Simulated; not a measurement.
# Simulated XPS, UPS and emission spectra of PtSb2, part 3 of 3

What would valence photoemission of PtSb2 look like, and what sets its shape?

DFT, PBE, plane-wave PAW, default files, scalar-relativistic (the session's first sound run).

So far, pressure (GPa): step 2 (the base run, PBE) 6.16; step 4 (with r²SCAN, r2SCAN) 3.62.

**5. With RPBE**

This step: DFT, RPBE, plane-wave PAW, default files, scalar-relativistic.

The run is repeated with RPBE on the same cell, to see how much the levels hang on the functional.

Contents of input.yaml:

```yaml
crystal:
  lattice:
    - [6.4423, 0.0, 0.0]
    - [0.0, 6.4423, 0.0]
    - [0.0, 0.0, 6.4423]
  atoms:
    - { symbol: Pt, position: [0.0, 0.5, 0.5] }
    - { symbol: Pt, position: [0.5, 0.5, 0.0] }
    - { symbol: Pt, position: [0.5, 0.0, 0.5] }
    - { symbol: Pt, position: [0.0, 0.0, 0.0] }
    - { symbol: Sb, position: [0.3753, 0.1247, 0.8753] }
    - { symbol: Sb, position: [0.1247, 0.8753, 0.3753] }
    - { symbol: Sb, position: [0.8753, 0.3753, 0.1247] }
    - { symbol: Sb, position: [0.6247, 0.6247, 0.6247] }
    - { symbol: Sb, position: [0.6247, 0.8753, 0.1247] }
    - { symbol: Sb, position: [0.8753, 0.1247, 0.6247] }
    - { symbol: Sb, position: [0.1247, 0.6247, 0.8753] }
    - { symbol: Sb, position: [0.3753, 0.3753, 0.3753] }
kpoints:
  mp_grid: { grid: [6, 6, 6] }
  band_path:
    path:
      - [[0.0, 0.0, 0.0], [0.0, 0.5, 0.0], [0.5, 0.5, 0.0], [0.0, 0.0, 0.0], [0.5, 0.5, 0.5], [0.0, 0.5, 0.0]]
      - [[0.5, 0.5, 0.5], [0.5, 0.5, 0.0], [0.5, 0.0, 0.0]]
    npoints: 12
scf:
  occupations: { method: fermi_dirac, width: 0.05 }
  n_extra_bands: 28
hamiltonian:
  xc: rpbe
  pseudopotentials: { kind: paw }
output:
  forces: true
  stress: true
  dos:
    projected: true
    de: 0.05
    e_range: [-28, 12]
    nscf_kmesh: { grid: [8, 8, 8] }
  fatbands: true
```

Run with:

```sh
$ dft run input.yaml --threads 4 --pin off --max-ram 8192MiB --backend cpu --events-out ev --progress --plain --runs-dir out
```

Numbers of over 12 decimals in the logs are rounded to 6 here.

Log:

```text
[...]
Crystal: 12 atoms, lattice volume = 267.376 Å³
Basis set: ecut = 420 eV, 5185 PW (Γ), exchange–correlation on 90×90×90 points (8 copies of the dense FFT grid, shifted against one another)
Bands: 124, of which v1, the nominal top of the filled ones, is band 96 counted from 1 (95 counted from 0)
Symmetry: 24 space group operations
[...]
k-points: 24 of 216
[...]
SCF iter   1: F=—  HF=-102097.563959 eV  |F-HF|=—  |Δ(HF+E_count)|=         —  Δρ=3.17e-3  dr2=1.78e-2  ethr=1.77e-3  ⟨swp⟩=5.9  Hψ=11362  notcnv=0  defer=223
[...]
SCF iter   7: F=-102097.564039 eV  HF=-102097.564039 eV  |F-HF|=1.15e-8  |Δ(HF+E_count)|=   1.10e-7  Δρ=3.35e-6  dr2=4.71e-8  ethr=5.21e-11  ⟨swp⟩=12.6  Hψ=15037  notcnv=0
SCF 1 converged in 7 iterations: F = -102097.564039 eV  dr2 = 4.71e-8
[...]
SCF converged after 7 iterations
Free energy (F): -102097.564039 eV
[...]
Internal energy: -102097.552507 eV  (E = F + TS)
E sigma→0 (E₀):  -102097.558273 eV
Entropy (-TS):   -0.011531 eV (-0.961 meV/atom)
Fermi energy:    14.754433 eV
[...]
--- Forces (eV/Å), atoms counted from 1 ---
  atom   1  Pt     0.00000000    -0.00000000     0.00000000
  atom   2  Pt     0.00000000    -0.00000000     0.00000000
  atom   3  Pt     0.00000000    -0.00000000     0.00000000
  atom   4  Pt     0.00000000    -0.00000000     0.00000000
  atom   5  Sb    -0.07490150     0.07490150    -0.07490150
  atom   6  Sb     0.07490150    -0.07490150    -0.07490150
  atom   7  Sb    -0.07490150    -0.07490150     0.07490150
  atom   8  Sb     0.07490150     0.07490150     0.07490150
  atom   9  Sb     0.07490150    -0.07490150     0.07490150
  atom  10  Sb    -0.07490150     0.07490150     0.07490150
  atom  11  Sb     0.07490150     0.07490150    -0.07490150
  atom  12  Sb    -0.07490150    -0.07490150    -0.07490150
  max |Σ_I F_I| component: 4.16e-17 eV/Å
--- Stress (GPa, compression-positive) ---
        8.345896      -0.000000       0.000000
       -0.000000       8.345896       0.000000
        0.000000       0.000000       8.345896
  P = ⅓ Tr σ = 8.3459 GPa (83.459 kbar)
--- Band table (eV; the first three rows and the last of 24) ---
  k-point 0: bands = [... 92 lower, 12.8999, 14.1728, 14.1728, 14.1728, 14.7359, 14.7359, 14.7359, 15.6542, ... 24 higher]
  k-point 1: bands = [... 92 lower, 12.7520, 13.9703, 13.9736, 14.6911, 14.8325, 14.8865, 14.8976, 15.8013, ... 24 higher]
  k-point 2: bands = [... 92 lower, 13.4726, 13.5564, 13.9446, 14.4505, 15.1696, 15.1864, 15.4124, 16.2555, ... 24 higher]
  k-point 23: bands = [... 92 lower, 14.0382, 14.0382, 14.0382, 14.0382, 14.7219, 14.7219, 14.7219, 14.7219, ... 24 higher]
```

Wall time 65 s (4 threads of AMD EPYC 7B13 (Zen 3), shared host); peak memory 1.9 GiB.

Numbers from this step:

| Quantity | Value |
| --- | --- |
| free energy | -102097.5640 eV |
| energy at zero smearing | -102097.5583 eV |
| smearing term TS | 0.01153 eV |
| Fermi energy | 14.75 eV |
| pressure | 8.346 GPa |
| zero of energy | Fermi level |
| share of occupied states in no projected shell | 0.0127 of the occupied states in the window |
| DOS at the Fermi level | 0.2126 states/eV/cell |

The electronic bands at the labelled points (eV, zero at the Fermi level; # counts the bands kept):

```
    point    #37    #38    #39    #40    #41    #42    #43    #44
        Γ  -1.85  -0.58  -0.58  -0.58  -0.01  -0.01  -0.01   0.91
  halfway  -1.60  -1.00  -0.87   0.04   0.22   0.27   0.36   1.24
        X  -1.49  -1.49  -0.69  -0.69   0.77   0.77   1.52   1.52
  halfway  -0.82  -0.82  -0.78  -0.78   0.96   0.96   1.33   1.33
        M  -0.79  -0.79  -0.79  -0.79   1.75   1.75   1.75   1.75
  halfway  -1.55  -1.21  -0.67  -0.13   0.46   0.69   0.90   1.72
        Γ  -1.85  -0.58  -0.58  -0.58  -0.01  -0.01  -0.01   0.91
  halfway  -1.81  -1.10  -0.63  -0.63   0.66   1.50   1.50   1.72
        R  -0.71  -0.71  -0.71  -0.71  -0.03  -0.03  -0.03  -0.03
  halfway  -1.26  -1.26  -0.90  -0.90   1.06   1.06   1.69   1.69
        X  -1.49  -1.49  -0.69  -0.69   0.77   0.77   1.52   1.52
jump to R  -0.71  -0.71  -0.71  -0.71  -0.03  -0.03  -0.03  -0.03
  halfway  -0.84  -0.84  -0.84  -0.84   0.88   0.88   0.88   0.88
        M  -0.79  -0.79  -0.79  -0.79   1.75   1.75   1.75   1.75
  halfway  -1.05  -1.05  -0.97  -0.97   0.99   0.99   1.60   1.60
       X1  -1.49  -1.49  -0.69  -0.69   0.77   0.77   1.52   1.52
```

Of the projections kept (Pt s, Pt d, Sb s, Sb p, not projected), the largest for each band there; the rest of the weight can lie on other orbitals:

```
point        #37        #38        #39        #40        #41        #42        #43        #44
    Γ  Sb p 0.76  Sb p 0.88  Sb p 0.88  Sb p 0.88  Pt d 0.44  Pt d 0.44  Pt d 0.44  Sb p 0.89
    X  Sb p 0.61  Sb p 0.61  Sb p 0.79  Sb p 0.79  Sb p 0.61  Sb p 0.61  Sb p 0.65  Sb p 0.65
    M  Sb p 0.78  Sb p 0.78  Sb p 0.78  Sb p 0.78  Sb p 0.61  Sb p 0.61  Sb p 0.61  Sb p 0.61
    Γ  Sb p 0.76  Sb p 0.88  Sb p 0.88  Sb p 0.88  Pt d 0.44  Pt d 0.44  Pt d 0.44  Sb p 0.89
    R  Sb p 0.90  Sb p 0.90  Sb p 0.90  Sb p 0.90  Pt d 0.44  Pt d 0.44  Pt d 0.44  Pt d 0.44
    X  Sb p 0.61  Sb p 0.61  Sb p 0.79  Sb p 0.79  Sb p 0.61  Sb p 0.61  Sb p 0.65  Sb p 0.65
```

This run's widths, added to any smearing of the DOS itself: Gaussian 0.2 eV, Lorentzian 0.2 eV. Intensity against binding energy, zero at the Fermi level; values in % of the maximum within 13 eV:

```
binding energy (eV)  21.2 eV  100 eV  1486.7 eV  5950 eV
                 -1    0.437   0.355      0.421    0.462
                  0     1.79    1.13       1.61     1.88
                  1     13.0    7.82       11.5     13.5
                  2     22.7    18.1       21.6     23.7
                  3     40.0    38.3       40.2     41.9
                  4     79.9    78.5       79.8     80.8
                  5     42.7    39.8       41.8     42.8
                  6     24.5    20.2       23.9     26.6
                  7     1.32    1.25       1.40     1.58
                  8    0.973    1.46       1.76     2.56
                  9     6.94    13.5       16.8     26.4
                 10     1.10    1.99       2.52     3.93
                 11     1.77    4.62       6.32     10.8
                 12        -    1.86       2.67     4.82
                 13        -   0.274      0.360    0.589
                 14        -   0.121      0.147    0.206
```

Maxima picked by a test of local sharpness, so broad peaks and shoulders can be missing; peaks within 0.45 eV of a curve's cut are left out. Valence peaks, by row:

```
photon energy (eV)  binding energy (eV)  height (% of the maximum within 13 eV)  main shell  its share (%)
              21.2                 10.5                                    4.31       Pt 5d          67.63
              21.2                  9.1                                    7.13       Pt 5d          77.06
              21.2                  5.2                                   49.37       Pt 5d          85.16
              21.2                  3.6                                     100       Pt 5d          96.98
              21.2                  2.1                                   23.95       Pt 5d          67.75
              21.2                 1.15                                   13.03       Sb 5p          58.34
              21.2                 0.85                                   13.43       Sb 5p          65.92
               100                 10.5                                   9.332       Sb 5s          62.93
               100                 9.05                                   13.74       Sb 5s          54.82
               100                  5.2                                   45.43       Pt 5d          93.64
               100                  3.6                                     100       Pt 5d          98.13
               100                  2.1                                   19.54       Pt 5d          84.07
              1487                 10.5                                   12.08       Sb 5s          66.38
              1487                 9.05                                   17.19       Sb 5s          59.86
              1487                  5.2                                   48.21       Pt 5d          86.73
              1487                  3.6                                     100       Pt 5d          96.45
              1487                  2.1                                   22.94       Pt 5d          70.37
              1487                 1.15                                   11.74       Sb 5p          49.18
              5950                10.55                                   19.71       Sb 5s          77.82
              5950                 9.05                                      27       Sb 5s          72.47
              5950                  5.2                                   49.53       Pt 5d          83.05
              5950                  3.6                                     100       Pt 5d          94.89
              5950                  2.1                                   24.91       Pt 5d          63.75
              5950                 1.15                                   13.63       Sb 5p          52.58
              5950                 0.85                                   13.97       Sb 5p          59.75
```

Spectra as before, but with a recipe of its own (widths, and in some runs the light), which changes peak heights and what is resolved: Gaussian 0.2 eV, Lorentzian 0.2 eV plus 0 times the binding energy, unpolarised light, analyser at 60°, Fermi edge at 20 K; some photon energies differ too.

The two runs compared:

```
                               quantity  this run  base run  difference
DOS at the Fermi level (states/eV/cell)    0.2126    0.2234     -0.0108
```

**6. Other settings**

This step: DFT, PBE, plane-wave PAW, default files, scalar-relativistic; changed: scf.occupations.method = "cold", scf.occupations.width = 0.025, magnetization = {"spin_polarized": true}.

Other settings are tried.

Contents of input.yaml:

```yaml
crystal:
  lattice:
    - [6.4423, 0.0, 0.0]
    - [0.0, 6.4423, 0.0]
    - [0.0, 0.0, 6.4423]
  atoms:
    - { symbol: Pt, position: [0.0, 0.5, 0.5], spin: -1.0 }
    - { symbol: Pt, position: [0.5, 0.5, 0.0], spin: -0.5 }
    - { symbol: Pt, position: [0.5, 0.0, 0.5], spin: -4.0 }
    - { symbol: Pt, position: [0.0, 0.0, 0.0], spin: 0.5 }
    - { symbol: Sb, position: [0.3753, 0.1247, 0.8753], spin: 1.0 }
    - { symbol: Sb, position: [0.1247, 0.8753, 0.3753], spin: 4.0 }
    - { symbol: Sb, position: [0.8753, 0.3753, 0.1247], spin: -2.0 }
    - { symbol: Sb, position: [0.6247, 0.6247, 0.6247], spin: -2.0 }
    - { symbol: Sb, position: [0.6247, 0.8753, 0.1247], spin: 2.0 }
    - { symbol: Sb, position: [0.8753, 0.1247, 0.6247], spin: -2.0 }
    - { symbol: Sb, position: [0.1247, 0.6247, 0.8753], spin: -4.0 }
    - { symbol: Sb, position: [0.3753, 0.3753, 0.3753], spin: -0.5 }
kpoints:
  mp_grid: { grid: [6, 6, 6] }
scf:
  occupations: { method: cold, width: 0.025 }
  n_extra_bands: 28
hamiltonian:
  xc: pbe
  pseudopotentials: { kind: paw }
output:
  forces: true
  stress: true
  dos:
    projected: true
    de: 0.05
    e_range: [-28, 12]
    nscf_kmesh: { grid: [8, 8, 8] }
magnetization:
  spin_polarized: true
```

Log:

```text
Warning: the band count 124 (scf.n_extra_bands) hosts the net moment |M| = 8.5000 μB (N_el = 192) but caps the reachable moment at 2·n_bands − N_el = 56.0000 μB, below the 130 bands that the automatic rule leaves for it — a moment growing past the seed, or the majority channel's smearing tail, pins there with fewer empty majority states than that count leaves; raise or omit scf.n_extra_bands unless the cap is intended
Warning: where an SCF of this run starts from atoms to list the orders of its open shells, Pt (site 2, from 0) starts with -1.00 μB on its 5d shell and -1.00 μB on its 6s shell, in the place of the -4.00 μB that the deck gives it: its open shells can hold no more by Hund's first rule. To start from spheres of the given moment, type scf.initial_density.shell_occupations: []
Warning: where an SCF of this run starts from atoms to list the orders of its open shells, Sb (site 5, from 0) starts with 3.00 μB on its 5p shell, in the place of the 4.00 μB that the deck gives it: its open shells can hold no more by Hund's first rule. To start from spheres of the given moment, type scf.initial_density.shell_occupations: []
Warning: where an SCF of this run starts from atoms to list the orders of its open shells, Sb (site 10, from 0) starts with -3.00 μB on its 5p shell, in the place of the -4.00 μB that the deck gives it: its open shells can hold no more by Hund's first rule. To start from spheres of the given moment, type scf.initial_density.shell_occupations: []
scf.n_extra_bands = 28 over 96 filled bands (N_el = 192.0): the run solves 124 bands
Engine: dft, x86_64-unknown-linux-gnu
Pseudopotentials: kind: paw
Pseudopotential: Pt, paw, valence charge 18, recommended cutoff 420 eV (normal), Pt.paw
Pseudopotential: Sb, paw, valence charge 15, recommended cutoff 420 eV (normal), Sb.paw
Functional definition: PBE
  parameter kappa = 0.804
  parameter beta = 0.066725
  exchange = pbe_x(kappa = kappa, mu = beta*pi^2/3)
  correlation = pbe_c(beta = beta)
Crystal: 12 atoms, lattice volume = 267.376 Å³
Basis set: ecut = 420 eV, 5185 PW (Γ), exchange–correlation on 90×90×90 points (8 copies of the dense FFT grid, shifted against one another)
Bands: 124, of which v1, the nominal top of the filled ones, is band 96 counted from 1 (95 counted from 0)
Symmetry: 1 space group operations
Space group: P1 (ITA 1), of the structure as read, at distance tolerance 6.4e-5 Å
Magnetic group: BNS 1.1 (UNI 1), of the structure as read, at distance tolerance 6.4e-5 Å
k-points: 112 of 216 (time reversal used)
Non-local potential: Pt, projectors of the file, l = 0: 3, l = 1: 2, l = 2: 2, l = 3: 1
Non-local potential: Sb, projectors of the file, l = 0: 2, l = 1: 2, l = 2: 2, l = 3: 2
PAW form: soft (Blöchl's): semilocal exchange-correlation on the pseudo side does not see the compensation charge
PAW one-centre angular grid: Pt, 590 points (default); XC on 64 Gauss nodes
[...]
spin=Collinear: Kerker preconditioning applied to the charge; magnetization (m = ρ↑ − ρ↓) channel mixes plain (no charge-response kernel on spin).
SCF iter   2: F=—  HF=-101972.613892 eV  |F-HF|=—  |Δ(HF+E_count)|=   3.29e-2  Δρ=3.18e-2 (↑2.72e-2 ↓3.18e-2)  dr2=2.28e0  dr2_m=1.43e0  M=-0.127 μB ∫|m|=1.365 μB  β_m=0.65  ethr=2.33e-3  ⟨swp⟩=2.0  Hψ=34035  notcnv=0  defer=100
SCF iter   3: F=—  HF=-101973.306482 eV  |F-HF|=—  |Δ(HF+E_count)|=   6.93e-1  Δρ=3.57e-3 (↑3.40e-3 ↓3.57e-3)  dr2=8.52e-2  dr2_m=7.11e-3  M=-0.015 μB ∫|m|=0.177 μB  β_m=0.82  ethr=1.19e-3  ⟨swp⟩=2.7  Hψ=55351  notcnv=0  defer=4294
SCF iter   4: F=—  HF=-101973.306631 eV  |F-HF|=—  |Δ(HF+E_count)|=   1.49e-4  Δρ=1.28e-3 (↑1.28e-3 ↓1.14e-3)  dr2=1.52e-2  dr2_m=4.80e-5  M=0.000 μB ∫|m|=0.014 μB  β_m=0.90  ethr=4.44e-5  ⟨swp⟩=2.1  Hψ=50461  notcnv=0  defer=4636
SCF iter   5: F=—  HF=-101973.307527 eV  |F-HF|=—  |Δ(HF+E_count)|=   8.97e-4  Δρ=3.30e-4 (↑3.30e-4 ↓3.16e-4)  dr2=1.35e-3  dr2_m=1.25e-5  M=0.001 μB ∫|m|=0.005 μB  β_m=0.95  ethr=7.91e-6  ⟨swp⟩=2.0  Hψ=50020  notcnv=0  defer=4636
SCF iter   6: F=—  HF=-101973.307936 eV  |F-HF|=—  |Δ(HF+E_count)|=   4.08e-4  Δρ=9.07e-5 (↑9.07e-5 ↓8.70e-5)  dr2=1.15e-4  dr2_m=1.86e-6  M=0.000 μB ∫|m|=0.003 μB  β_m=0.98  ethr=7.05e-7  ⟨swp⟩=2.0  Hψ=35860  notcnv=0  defer=4636
SCF iter   7: F=—  HF=-101973.307963 eV  |F-HF|=—  |Δ(HF+E_count)|=   2.72e-5  Δρ=2.56e-5 (↑2.56e-5 ↓2.47e-5)  dr2=7.08e-6  dr2_m=6.54e-8  M=0.000 μB ∫|m|=0.001 μB  β_m=0.96  ethr=5.99e-8  ⟨swp⟩=2.0  Hψ=45449  notcnv=0  defer=4636
SCF iter   8: F=—  HF=-101973.307454 eV  |F-HF|=—  |Δ(HF+E_count)|=         —  Δρ=1.84e-5 (↑1.84e-5 ↓1.84e-5)  dr2=3.52e-6  dr2_m=2.08e-8  M=-0.000 μB ∫|m|=0.000 μB  β_m=0.96  ethr=3.69e-9  ⟨swp⟩=2.0  Hψ=45710  notcnv=0  defer=4636
Mixer restart at iter 8: flushing history
iteration 8: the input's own smearing fills from here on; a Gaussian of 0.025 eV has filled iterations ahead of it
SCF iter   9: F=—  HF=-101973.307453 eV  |F-HF|=—  |Δ(HF+E_count)|=   3.02e-7  S|Δr|=    0.00e0  Δρ=1.02e-5 (↑1.02e-5 ↓1.01e-5)  dr2=1.60e-6  dr2_m=1.06e-9  M=-0.000 μB ∫|m|=0.000 μB  β_m=0.86  ethr=1.84e-9  ⟨swp⟩=2.1  Hψ=38228  notcnv=0  defer=4636
SCF iter  10: F=—  HF=-101973.307453 eV  |F-HF|=—  |Δ(HF+E_count)|=   1.93e-7  S|Δr|=    0.00e0  Δρ=3.68e-6 (↑3.68e-6 ↓3.67e-6)  dr2=1.93e-7  dr2_m=4.07e-10  M=-0.000 μB ∫|m|=0.000 μB  β_m=0.93  ethr=8.36e-10  ⟨swp⟩=2.0  Hψ=30088  notcnv=0  defer=4636
SCF iter  11: F=-101973.307453 eV  HF=-101973.307453 eV  |F-HF|=7.49e-9  |Δ(HF+E_count)|=   6.61e-9  S|Δr|=    0.00e0  Δρ=1.14e-6 (↑1.14e-6 ↓1.14e-6)  dr2=2.05e-8  dr2_m=1.07e-11  M=-0.000 μB ∫|m|=0.000 μB  ethr=5.21e-11  ⟨swp⟩=12.1  Hψ=134518  notcnv=0
SCF 1 converged in 11 iterations: F = -101973.307453 eV  dr2 = 2.05e-8
[...]
WARN: the starting moments were not kept: the SCF closed with an absolute magnetisation of 6.8e-6 μB, where they sum to 23.5 μB in size (12 sites). That is at most 0.1 of that sum. Measured as dr2_m measures the in/out step, that magnetisation stands 7.4e-13 eV from none, at or under the dr2_threshold of 1.0e-7 eV: it is no larger than a step whose dr2_m would equal this threshold. The system may hold no moment; this [...]
this state was not tested for a lower state beside it, because cold or Methfessel-Paxton smearing, or corrected tetrahedra, fill the levels in a way that the test cannot read (fill_not_monotonic; see scf.lower_state_search)
NSCF: frozen V_eff on 260 k-points
```

Wall time 7.6 min (4 threads); peak memory 6.8 GiB.

The run was cut off at the time limit after its SCF cycle had converged; no result of it is taken.

**7. Outcome**

| Property | Result |
| --- | --- |
| least gap on the mesh and the path | under 0.05 eV or none |
| strongest listed peak within 13 eV of the zero, at 1486.7 eV | 3.6 eV binding, mostly Pt 5d |
| strongest listed peak within 13 eV of the zero, at 21.2 eV | 3.6 eV binding, mostly Pt 5d |
| Pt 5d centre of the filled part | -4.12 eV (9.0 states an atom) |
| PBE (65 s on 4 threads) | no clear gap, highest Al Kα peak within 13 eV at 3.6 eV (Pt 5d) |
| r²SCAN (95 s on 4 threads) | gap 0.05 eV, highest Al Kα peak within 13 eV at 3.9 eV (Pt 5d) |
| RPBE (65 s on 4 threads) | no clear gap, highest Al Kα peak within 13 eV at 3.6 eV (Pt 5d) |

PtSb2 is without a gap at the base level, and its valence spectrum changes with photon energy as the shells' cross sections do. At 21.2 eV the valence spectrum has its highest listed peaks within 10.8 eV at 2.0 eV (Pt 5d), 3.6 eV (Pt 5d) and 5.2 eV (Pt 5d). At 1486.7 eV the valence spectrum has its highest listed peaks within 13 eV at 2.1 eV (Pt 5d), 3.6 eV (Pt 5d) and 5.2 eV (Pt 5d). The shell named is the one with most of the intensity, cross sections included, not always the one with most states there. In the main run, from 1486.7 eV towards hard X-rays the Sb 5s share grows by 14 points, as its cross section falls more slowly with photon energy than those of the shells it gains on. At 21.2 eV the area is led by Pt 5d (78 %), at 9251.7 eV by Pt 5d (58 %). Kohn–Sham levels aren't quasiparticle energies, so peak positions are approximate. Each run has its own recipe for the spectra (widths, photon energies, in some runs the light), so peak heights and places can differ between runs for that reason too. Spin–orbit coupling is left out, which matters for the heavy atoms here.

[Logs are printed without paths, hosts, clocks, repeated set-up lines and the standing remarks that a program may print on its own settings, such as how far it seeks lower states.]

[Hosts, paths, dates, database ids (printed as entryN), source tags and the programs' standing remarks are cut or masked in the printed files.]

[Maps of the electrostatic potential energy from the program leave out the sawtooth potential of an applied field or a dipole correction, so their vacuum need not be flat; work functions include it.]

[Peak lists hold at most the 14 tallest peaks of each spectrum; further lines can be left out.]
